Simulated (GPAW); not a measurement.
Two runs for the Y L₃ edge of atom 1 in YBrO (P4/nmm). Run A: GPAW, LDA, full core hole (charged cell), 24-atom cell with 7.7 Å between holes, 2×2×2 k points, dipole transitions, Gaussian full width 1.5 eV up to 4 eV, rising linearly to 3.5 eV at 25 eV. Run B has a fault in its input.

Energy from the lowest empty level; intensity scaled to a mean of 1 over the first 20 eV:

```csv
E (eV),A,B
-2.0,0.01,0.01
-1.5,0.12,0.09
-1.0,0.57,0.51
-0.5,1.80,1.78
0.0,3.63,3.63
0.5,5.26,4.75
1.0,5.86,4.65
1.5,4.95,3.89
2.0,3.23,3.04
2.5,1.78,2.30
3.0,1.05,1.70
3.5,0.84,1.22
4.0,0.73,0.83
4.5,0.60,0.56
5.0,0.46,0.41
5.5,0.35,0.36
6.0,0.28,0.35
6.5,0.26,0.40
7.0,0.28,0.52
7.5,0.33,0.66
8.0,0.41,0.75
8.5,0.53,0.76
9.0,0.64,0.68
9.5,0.67,0.58
10.0,0.63,0.51
10.5,0.55,0.46
11.0,0.47,0.42
11.5,0.41,0.38
12.0,0.38,0.36
12.5,0.37,0.38
13.0,0.35,0.43
13.5,0.36,0.50
14.0,0.38,0.56
14.5,0.44,0.59
15.0,0.50,0.61
15.5,0.56,0.60
16.0,0.59,0.59
16.5,0.60,0.57
17.0,0.59,0.53
17.5,0.57,0.50
18.0,0.54,0.47
18.5,0.51,0.46
19.0,0.47,0.45
19.5,0.45,0.45
20.0,0.43,0.44
20.5,0.43,0.42
21.0,0.42,0.41
21.5,0.41,0.40
22.0,0.40,0.40
22.5,0.39,0.42
23.0,0.39,0.43
23.5,0.40,0.46
24.0,0.41,0.48
24.5,0.43,0.49
25.0,0.45,0.50
25.5,0.48,0.50
26.0,0.50,0.50
26.5,0.51,0.49
27.0,0.51,0.48
27.5,0.51,0.48
28.0,0.50,0.49
28.5,0.49,0.51
29.0,0.49,0.53
29.5,0.50,0.56
30.0,0.52,0.59
30.5,0.55,0.61
31.0,0.58,0.62
31.5,0.61,0.62
32.0,0.63,0.61
```

What went wrong in run B?

The charge keyword adds two electrons for one core hole. The scaled spectrum changes by 18 % r.m.s. The highest intensity below 24 eV goes from 1.0 eV (5.86) to 0.6 eV (4.84). Other settings could leave a like mark; this is the one that was changed.

Wall times of the underlying runs (GPAW, LDA, YBrO, cutoff 500 eV), all on 4 MPI ranks of Arm Neoverse V1, shared host:

| run | atoms | k-mesh | spectrum's k-mesh | empty bands | core hole | wall time |
| --- | --- | --- | --- | --- | --- | --- |
| SCF | 6 | 7×7×3 | – | – | – | 20 s |
| core-level spectrum | 24 | 2×2×2 | 2×2×2 | 345 | FCH | 14 min |
| core-level spectrum (altered settings) | 24 | 2×2×2 | 2×2×2 | 345 | FCH | 14 min |

[Banner, clock and machine lines of the logs are left out without a mark of their own.]

[Logs are printed without paths, hosts, clocks, repeated set-up lines and the standing remarks that a program may print on its own settings, such as how far it seeks lower states.]

[Hosts, paths, dates, database ids (printed as entryN), source tags and the programs' standing remarks are cut or masked in the printed files.]

[Lists of maxima count a maximum above −3 eV only where it reaches 4 % of the highest in the window and stands out from its surroundings by 2 % of it (1.5 % where it reaches 55 %); shoulders and weaker maxima are passed over, and of the rest the first, up to two pre-edge ones and the few strongest are named.]
